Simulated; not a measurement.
## ZnS (F-43m): free strain along [001] against strain, fitted and tested on a withheld row

The database entry behind the starting cell differs from later determinations by our own check (about 0.1 % short), so it need not match the best structure at ambient conditions.

System: ZnS (F-43m), 1 S and 1 Zn in the cell. From the study “ZnS (F-43m) under uniaxial strain along [110]”.

Method: DFT PBE, scalar-relativistic, plane waves, PAW; PAW set soft_1. Settings shared by all rows: cutoff 420 eV. Only the zone centre was solved, so an instability at another wavevector cannot show here.

Stress is positive in compression; energies are extrapolated to zero smearing, and E0 is that at rest; the edges not held and the atoms are relaxed in each cell.

Results; the value marked ? is withheld:

```tsv
strain (%)	free strain along [001] (%)
-4	2.289
-3	1.729
-2	1.161
-1	?
0	0.000
1	-0.594
2	-1.194
3	-1.800
4	-2.414
```

Fit the rows given and predict the free strain along [001] at strain = -1 %.

**Law.** A free edge answers a strain in proportion at first, so a cubic holds the ratio and its change. In symbols, y = c0 + c1 x + c2 x² + c3 x³, both in %, with free strain along [001] in %.

**Fit.** Least squares on 8 rows gives c0 = -8.0719e-4, c1 = -0.58891, c2 = -0.0038593 and c3 = 6.6995e-5.

```tsv
strain (%)	computed	fit	computed − fit
-4	2.289	2.2888	0.0002
-3	1.729	1.7294	-0.0004
-2	1.161	1.1610	0.0000
0	0.000	-0.0008	0.0008
1	-0.594	-0.5935	-0.0005
2	-1.194	-1.1935	-0.0005
3	-1.800	-1.8005	0.0005
4	-2.414	-2.4139	-0.0001
```

At zero strain the ratio is −c1 = 0.589, the Poisson ratio for this pair of directions.

**Prediction.** At strain = -1 % the law predicts 0.5842 %. The computed value is 0.585 %, 0.0008 above the prediction (0.1 % of it). The row lies between fitted rows, so this is an interpolation. The miss is 1.9 times the rms residual of the fit, 0.0004.

Wall times in the study that this comes from, which may hold more runs than are used here (PBE, ZnS, 2 atoms, cutoff 420 eV), all on 4 threads of Intel Xeon Platinum 8259CL at 2.50GHz (Skylake/Cascade Lake), shared host:

| run | k-mesh | runs | wall time |
| --- | --- | --- | --- |
| cell relaxation | 10×10×10 | 1 | 4.4 s |
| cell relaxation | 12×12×12 | 9 | 5.6 to 21 s each |
| DFPT phonons | 12×12×12 | 9 | 30 to 34 s each |

[Logs are printed without paths, hosts, clocks, repeated set-up lines and the standing remarks that a program may print on its own settings, such as how far it seeks lower states.]

[Hosts, paths, dates, database ids (printed as entryN), source tags and the programs' standing remarks are cut or masked in the printed files.]
